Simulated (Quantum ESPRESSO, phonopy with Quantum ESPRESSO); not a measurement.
# Phonon transport in NaCl (Fm-3m) with pw.x and phono3py, part 5 of 5

Aim: the lattice thermal conductivity of NaCl, from forces on displaced supercells.

Experimental results on record:
- thermal conductivity 7.1 W/m/K near room temperature (given in “Combining the AFLOW GIBBS and Elastic Libraries to efficiently and robustly screen thermo-mechanical properties of solids”, 2017, arXiv:1611.05714)
- thermal conductivity 7.1 W/m/K near room temperature (given in “Predicting the lattice thermal conductivity of solids by solving the Boltzmann transport equation: AFLOW - AAPL an automated, accurate and efficient framework”, 2017, arXiv:1611.05481)

Quantum ESPRESSO 7.5; DFT PBEsol, scalar-relativistic, plane waves, GBRV ultrasoft pseudopotentials.

So far, mean eps_inf: step 5 (Born charges and dielectric tensor) 2.57.

The database entry behind the starting cell differs from later determinations by our own check (an axis about 0.4 % short against later determinations), so it need not match the best structure at ambient conditions.

### Step 6. Forces on a displaced cell

One atom (for the harmonic constants) or a pair of atoms (for the cubic ones) is moved by a few hundredths of an ångström; the forces on all atoms give a column of force constants. The threshold is tight because the forces are small.

System of this step: NaCl. The cell holds 54 atoms: 27 Na and 27 Cl. Cell: a = 11.896 Å, b = 11.896 Å, c = 11.896 Å, α = 60.0°, β = 60.0°, γ = 60.0°. It derives from NaCl, repeated 3×3×3.

The input, disp-00001.in:

```
 &control
    calculation='scf',
    prefix='x',
    outdir='./tmp',
    pseudo_dir='./pseudo',
    tprnfor=.true.,
    disk_io='none',
 /
 &system
    ibrav=0,
    nat=54,
    ntyp=2,
    ecutwfc=45.0,
    ecutrho=270.0,
    occupations='fixed',
    nbnd=218,
 /
 &electrons
    conv_thr=1.0d-11,
    mixing_beta=0.7,
    electron_maxstep=100,
 /
ATOMIC_SPECIES
 Na     22.9898  Na.upf
 Cl     35.4500  Cl.upf
CELL_PARAMETERS angstrom
     0.000000000    8.412000000    8.412000000
     8.412000000    0.000000000    8.412000000
     8.412000000    8.412000000    0.000000000
ATOMIC_POSITIONS crystal
 Na     0.001681186   0.000000000   0.000000000
 Na     0.333333333   0.000000000   0.000000000
 Na     0.666666667   0.000000000   0.000000000
 Na     0.000000000   0.333333333   0.000000000
 Na     0.333333333   0.333333333   0.000000000
 Na     0.666666667   0.333333333   0.000000000
 Na     0.000000000   0.666666667   0.000000000
 Na     0.333333333   0.666666667   0.000000000
 Na     0.666666667   0.666666667   0.000000000
 Na     0.000000000   0.000000000   0.333333333
 Na     0.333333333   0.000000000   0.333333333
 Na     0.666666667   0.000000000   0.333333333
 Na     0.000000000   0.333333333   0.333333333
 Na     0.333333333   0.333333333   0.333333333
 Na     0.666666667   0.333333333   0.333333333
 Na     0.000000000   0.666666667   0.333333333
 Na     0.333333333   0.666666667   0.333333333
 Na     0.666666667   0.666666667   0.333333333
 Na     0.000000000   0.000000000   0.666666667
 Na     0.333333333   0.000000000   0.666666667
 Na     0.666666667   0.000000000   0.666666667
 Na     0.000000000   0.333333333   0.666666667
 Na     0.333333333   0.333333333   0.666666667
 Na     0.666666667   0.333333333   0.666666667
 Na     0.000000000   0.666666667   0.666666667
 Na     0.333333333   0.666666667   0.666666667
 Na     0.666666667   0.666666667   0.666666667
 Cl     0.166666667   0.166666667   0.166666667
 Cl     0.500000000   0.166666667   0.166666667
 Cl     0.833333333   0.166666667   0.166666667
 Cl     0.166666667   0.500000000   0.166666667
 Cl     0.500000000   0.500000000   0.166666667
 Cl     0.833333333   0.500000000   0.166666667
 Cl     0.166666667   0.833333333   0.166666667
 Cl     0.500000000   0.833333333   0.166666667
 Cl     0.833333333   0.833333333   0.166666667
 Cl     0.166666667   0.166666667   0.500000000
 Cl     0.500000000   0.166666667   0.500000000
 Cl     0.833333333   0.166666667   0.500000000
 Cl     0.166666667   0.500000000   0.500000000
 Cl     0.500000000   0.500000000   0.500000000
 Cl     0.833333333   0.500000000   0.500000000
 Cl     0.166666667   0.833333333   0.500000000
 Cl     0.500000000   0.833333333   0.500000000
 Cl     0.833333333   0.833333333   0.500000000
 Cl     0.166666667   0.166666667   0.833333333
 Cl     0.500000000   0.166666667   0.833333333
 Cl     0.833333333   0.166666667   0.833333333
 Cl     0.166666667   0.500000000   0.833333333
 Cl     0.500000000   0.500000000   0.833333333
 Cl     0.833333333   0.500000000   0.833333333
 Cl     0.166666667   0.833333333   0.833333333
 Cl     0.500000000   0.833333333   0.833333333
 Cl     0.833333333   0.833333333   0.833333333
K_POINTS automatic
 2 2 2 0 0 0
```

Started as:

```
$ OMP_NUM_THREADS=1 mpirun -n 4 pw.x -nk 4 -in disp-00001.in > disp-00001.out
```

Output:

```text
[banner, memory and clock lines left out]
Program PWSCF v.7.5

     Message from routine setup:
     using ibrav=0 with symmetry is DISCOURAGED, use correct ibrav instead

     G-vector sticks info

     bravais-lattice index     =            0
     lattice parameter (alat)  =      22.4809  a.u.
     unit-cell volume          =    8033.8624 (a.u.)^3
     number of atoms/cell      =           54
     number of atomic types    =            2
     number of electrons       =       432.00
     number of Kohn-Sham states=          218
     kinetic-energy cutoff     =      45.0000  Ry
     charge density cutoff     =     270.0000  Ry
     scf convergence threshold =      1.0E-11
     mixing beta               =       0.7000
     number of iterations used =            8  plain     mixing
     Exchange-correlation= SLA  PW   PSX  PSC
                           (   1   4  10   8   0   0   0)

     celldm(1)=  22.480871  celldm(2)=   0.000000  celldm(3)=   0.000000
     celldm(4)=   0.000000  celldm(5)=   0.000000  celldm(6)=   0.000000

     crystal axes: (cart. coord. in units of alat)
               a(1) = (   0.000000   0.707107   0.707107 )
               a(2) = (   0.707107   0.000000   0.707107 )
               a(3) = (   0.707107   0.707107   0.000000 )

     reciprocal axes: (cart. coord. in units 2 pi/alat)
               b(1) = ( -0.707107  0.707107  0.707107 )
               b(2) = (  0.707107 -0.707107  0.707107 )
               b(3) = (  0.707107  0.707107 -0.707107 )

     PseudoPot. # 1 for Na read from file:
     ./pseudo/Na.upf
     Pseudo is Ultrasoft, Zval =  9.0
     Using radial grid of  819 points,  5 beta functions with:
                l(1) =   0
                l(2) =   0
                l(3) =   1
                l(4) =   1
                l(5) =   2
     Q(r) pseudized with  8 coefficients,  rinner =    1.250   1.250   1.250
                                                       1.250   1.250

     PseudoPot. # 2 for Cl read from file:
     ./pseudo/Cl.upf
     Pseudo is Ultrasoft + core correction, Zval =  7.0
     Using radial grid of  909 points,  6 beta functions with:
                l(1) =   0
                l(2) =   0
                l(3) =   1
                l(4) =   1
                l(5) =   2
                l(6) =   2
     Q(r) pseudized with  8 coefficients,  rinner =    1.300   1.300   1.300
                                                       1.300   1.300

     atomic species   valence    mass     pseudopotential
     Na                9.00    22.98980     Na( 1.00)
     Cl                7.00    35.45000     Cl( 1.00)

      4 Sym. Ops. (no inversion) found

   Cartesian axes

     site n.     atom                  positions (alat units)
         1        Na     tau(   1) = (   0.0000000   0.0011888   0.0011888  )
         2        Na     tau(   2) = (   0.0000000   0.2357023   0.2357023  )
         3        Na     tau(   3) = (   0.0000000   0.4714045   0.4714045  )
         4        Na     tau(   4) = (   0.2357023   0.0000000   0.2357023  )
         5        Na     tau(   5) = (   0.2357023   0.2357023   0.4714045  )
         6        Na     tau(   6) = (   0.2357023   0.4714045   0.7071068  )
[...]
25        Na     tau(  25) = (   0.9428090   0.4714045   0.4714045  )
        26        Na     tau(  26) = (   0.9428090   0.7071068   0.7071068  )
        27        Na     tau(  27) = (   0.9428090   0.9428090   0.9428090  )
        28        Cl     tau(  28) = (   0.2357023   0.2357023   0.2357023  )
        29        Cl     tau(  29) = (   0.2357023   0.4714045   0.4714045  )
        30        Cl     tau(  30) = (   0.2357023   0.7071068   0.7071068  )
        31        Cl     tau(  31) = (   0.4714045   0.2357023   0.4714045  )
        32        Cl     tau(  32) = (   0.4714045   0.4714045   0.7071068  )
        33        Cl     tau(  33) = (   0.4714045   0.7071068   0.9428090  )
[...]
negative rho (up, down):  3.968E-01 0.000E+00

     total energy              =   -3473.08025920 Ry
     estimated scf accuracy    <       0.00608364 Ry

     iteration #  4     ecut=    45.00 Ry     beta= 0.70
     Davidson diagonalization with overlap
     ethr =  1.41E-06,  avg # of iterations =  4.8

     negative rho (up, down):  3.980E-01 0.000E+00

     total energy              =   -3473.08265701 Ry
     estimated scf accuracy    <       0.00249010 Ry

     iteration #  5     ecut=    45.00 Ry     beta= 0.70
     Davidson diagonalization with overlap
     ethr =  5.76E-07,  avg # of iterations =  2.0

     negative rho (up, down):  3.990E-01 0.000E+00

     total energy              =   -3473.08265481 Ry
     estimated scf accuracy    <       0.00039252 Ry

     iteration #  6     ecut=    45.00 Ry     beta= 0.70
[...]
total energy              =   -3473.08280344 Ry
     estimated scf accuracy    <       0.00003771 Ry

[...]
total energy              =   -3473.08282291 Ry
[...]
total energy              =   -3473.08282349 Ry
[...]
total energy              =   -3473.08282350 Ry
[...]
iteration # 10     ecut=    45.00 Ry     beta= 0.70
     Davidson diagonalization with overlap
     ethr =  1.81E-12,  avg # of iterations =  2.0

[...]
total energy              =   -3473.08282350 Ry
     estimated scf accuracy    <          1.6E-09 Ry

     iteration # 11     ecut=    45.00 Ry     beta= 0.70
     Davidson diagonalization with overlap
     ethr =  3.74E-13,  avg # of iterations =  2.0

     negative rho (up, down):  3.982E-01 0.000E+00

     total energy              =   -3473.08282350 Ry
     estimated scf accuracy    <          1.4E-11 Ry

     iteration # 12     ecut=    45.00 Ry     beta= 0.70
     Davidson diagonalization with overlap
     ethr =  1.00E-13,  avg # of iterations =  2.0

     negative rho (up, down):  3.982E-01 0.000E+00

     End of self-consistent calculation

          k = 0.0000 0.0000 0.0000 ( 40857 PWs)   bands (ev):

   -47.5135 -47.5112 -47.5110 -47.5109 -47.5109 -47.5108 -47.5107 -47.5086
   -47.5086 -47.5084 -47.5084 -47.5083 -47.5082 -47.5082 -47.5081 -47.5081
   -47.5081 -47.5081 -47.5079 -47.5079 -47.5057 -47.5057 -47.5056 -47.5055
   -47.5054 -47.5053 -47.5030 -19.6186 -19.6182 -19.6180 -19.6174 -19.6171
   -19.6169 -19.6162 -19.6160 -19.6138 -19.6135 -19.6132 -19.6132 -19.6131
   -19.6131 -19.6126 -19.6124 -19.6123 -19.6122 -19.6118 -19.6118 -19.6114
[...]
6.0649   7.9840

          k =-0.3536-0.3536 0.3536 ( 40858 PWs)   bands (ev):

[...]
6.8979   6.8979

          k =-0.7071 0.0000 0.0000 ( 40834 PWs)   bands (ev):

[...]
7.1765   7.1765

          k =-0.3536-0.3536-0.3536 ( 40858 PWs)   bands (ev):

[...]
6.8965   6.8992

          k = 0.0000-0.7071 0.0000 ( 40834 PWs)   bands (ev):

[...]
0.6218   0.6223   0.6240   0.6250   0.6738   0.6744   0.6749   0.6764
     0.6940   0.6944   0.6966   0.6967   0.6970   0.6970   0.6994   0.6998
     0.8957   0.8957   0.8973   0.8973   0.9376   0.9378   0.9391   0.9394
     7.1759   7.1771

     highest occupied, lowest unoccupied level (ev):     1.0699    6.0649

!    total energy              =   -3473.08282350 Ry
     estimated scf accuracy    <          5.1E-12 Ry

     The total energy is the sum of the following terms:
     one-electron contribution =   -2185.97940545 Ry
     hartree contribution      =    1217.15246786 Ry
     xc contribution           =    -635.89542682 Ry
     ewald contribution        =   -1868.36045909 Ry

     convergence has been achieved in  12 iterations

     negative rho (up, down):  3.982E-01 0.000E+00

     Forces acting on atoms (cartesian axes, Ry/au):

     atom    1 type  1   force =     0.00000000   -0.00115192   -0.00115192
     atom    2 type  1   force =     0.00000000    0.00014203    0.00014203
     atom    3 type  1   force =    -0.00000000    0.00013946    0.00013946
     atom    4 type  1   force =     0.00012086   -0.00002793    0.00002004
     atom    5 type  1   force =     0.00000004    0.00002595    0.00002616
     atom    6 type  1   force =    -0.00012022    0.00002030   -0.00002730
[...]
atom   52 type  2   force =     0.00000204    0.00008679    0.00008679
     atom   53 type  2   force =     0.00005409   -0.00003126   -0.00003126
     atom   54 type  2   force =    -0.00005346   -0.00003109   -0.00003109

     Total force =     0.001871     Total SCF correction =     0.000001
     Message from routine punch:
     Nothing written, as per user request (disk_io='none')
```

Wall time 45 min (4 MPI ranks of Arm Neoverse N1, shared host).

At this level the gap is 4.99 eV on the k-mesh of the self-consistent run, which can miss the band edges.

### Step 7. Harmonic constants from the forces

This step: DFT PBEsol, scalar-relativistic, plane waves, GBRV ultrasoft pseudopotentials (phonopy with Quantum ESPRESSO 4.10.0 / 7.5).

Wall time 56 min (8 threads); 6.6 h of CPU time.

This step gave:

| Item | Value |
| --- | --- |
| point group | m-3m |
| highest frequency | 255.5 cm⁻¹ |
| Debye temperature from the second moment | 277 K |
| lowest frequency on the path | 0 cm⁻¹ |
| zero-point energy | 0.05305 eV/cell |
| Γ frequencies | 0, 0, 0, 167.3, 167.3, 167.3 cm⁻¹ (negative: imaginary) |

Phonopy, LO-TO term from ph.x's tensors. The phonon branches at the labelled points (cm⁻¹):

```
    point  branch 1  branch 2  branch 3  branch 4  branch 5  branch 6
        Γ         0         0         0       167       167       256
  halfway        57        57       133       173       173       207
        X        83        83       131       173       173       184
  halfway        87        98       130       170       175       184
        U        98       124       129       162       177       182
jump to K        98       124       129       162       177       182
  halfway        69        94       126       144       176       226
        Γ         0         0         0       167       167       256
  halfway        70        70       106       158       158       243
        L       116       116       139       139       172       216
  halfway       111       117       144       152       173       194
        W       114       114       134       155       180       180
  halfway        94       106       128       168       176       183
        X        83        83       131       173       173       184
```

The phonon branches as a text plot (rows in cm⁻¹):

```
    250 |**                        *********
    240 |  **                    **         ***
    229 |    *                  *              *
    218 |                                       ****
    208 |     **              **                    **
    197 |                                             *
    186 |       ** ***********                         **  ******
    176 |    ************************            ****************
    165 |****          ****        *********    *           ***
    154 |       ***        ***   **         ****      ******
    144 |          **       *****              **********
    133 |     **     **** *   **             **          ***  ***
    122 |                **     *                          ***
    112 |                  *****            *   ************
    101 |    *         ** * **   **            *            ***
     90 |             ****    ***            **              ***
     80 |         *****                    *                    *
     69 |  **   **              *****       *
     59 |     **                         **
     48 |    *                   ****      *
     37 | *                        ***   **
     27 |  **                        *  *
     16 | *                          *  *
      5 |*                            **
         Γ           X  U|K            Γ         L        W     X
```

The modes has structure finer than the step of the table below, so its rows give means over 10 cm⁻¹, whole bins alone (the curve runs from -10 to 272 cm⁻¹). Peaks (cm⁻¹: height): Cl 116.1: 0.0402, 139.2: 0.0239, 173.0: 0.0440; Na 137.5: 0.0361, 174.8: 0.0458.

Phonopy on the run's constants, 17x17x17 mesh, Gaussian sigma 2.0 cm⁻¹. Modes against wavenumber; means over each step; values in 1/cm⁻¹/cell:

```
wavenumber (cm⁻¹)       Cl       Na
                0   3.8e-5   2.4e-5
               10   1.5e-4   9.6e-5
               20   5.3e-4   3.4e-4
               30  0.00150   9.6e-4
               40  0.00238  0.00151
               50  0.00364  0.00228
               60  0.00545  0.00341
               70  0.00837  0.00523
               80   0.0131  0.00855
               90   0.0195   0.0124
              100   0.0234   0.0133
              110   0.0317   0.0133
              120   0.0302   0.0108
              130   0.0148   0.0156
              140   0.0211   0.0304
              150   0.0179   0.0214
              160   0.0264   0.0295
              170   0.0374   0.0391
              180   0.0261   0.0358
              190  0.00355   0.0142
              200  0.00223   0.0115
              210  0.00240   0.0108
              220  0.00257  0.00827
              230  0.00237  0.00547
              240  0.00197  0.00376
              250  0.00115  0.00194
              260   6.9e-5   1.1e-4
```

Harmonic. Thermo, by row:

```
T (K)  F_vib (meV/atom)  S (J/mol-atom/K)  C_V (J/mol-atom/K)
    0             26.52                 0                   0
   50             26.03             3.497               8.149
  100             21.89             12.55               17.62
  150             13.25             20.48                21.2
  200              0.94             26.82               22.72
  250            -14.34             31.98               23.48
  300            -32.06              36.3               23.91
  350            -51.85             40.01               24.18
  400            -73.44             43.25               24.35
  450            -96.61             46.12               24.48
  500            -121.2             48.71               24.56
  550            -147.1             51.05               24.63
  600            -174.1              53.2               24.68
  650            -202.2             55.17               24.71
  700            -231.2             57.01               24.75
  750            -261.2             58.72               24.77
  800            -292.1             60.31               24.79
  850            -323.7             61.82               24.81
  900            -356.1             63.24               24.82
  950            -389.2             64.58               24.83
 1000              -423             65.85               24.84
```

No LO-TO term. The modes at Γ (shares of kinetic energy by element, %):

```csv
mode,frequency (cm⁻¹),symmetry,Na %,Cl %
1,0.0,T1u,39,61
2,0.0,T1u,39,61
3,0.0,T1u,39,61
4,167.3,T1u,61,39
5,167.3,T1u,61,39
6,167.3,T1u,61,39
```

Displacements in mode 4 (167.3 cm⁻¹), the largest set to 1:
```
Na1  0.00 -0.03  1.00
Cl2  0.00  0.02 -0.65
```

No mode is imaginary beyond numerical noise along the path.

The time given is that of the 2 pw.x runs on displaced cells behind this step.

### Step 8. Results

```yaml
kappa_at_300_k: not obtained
```

In words: The third-order batch did not finish on sound settings.

[Logs are printed without paths, hosts, clocks, repeated set-up lines and the standing remarks that a program may print on its own settings, such as how far it seeks lower states.]

[Hosts, paths, dates, database ids (printed as entryN), source tags and the programs' standing remarks are cut or masked in the printed files.]

[A step with changed settings may run another functional than the one named; its input shows which.]

[Of the runs on displaced cells, only some may be shown.]
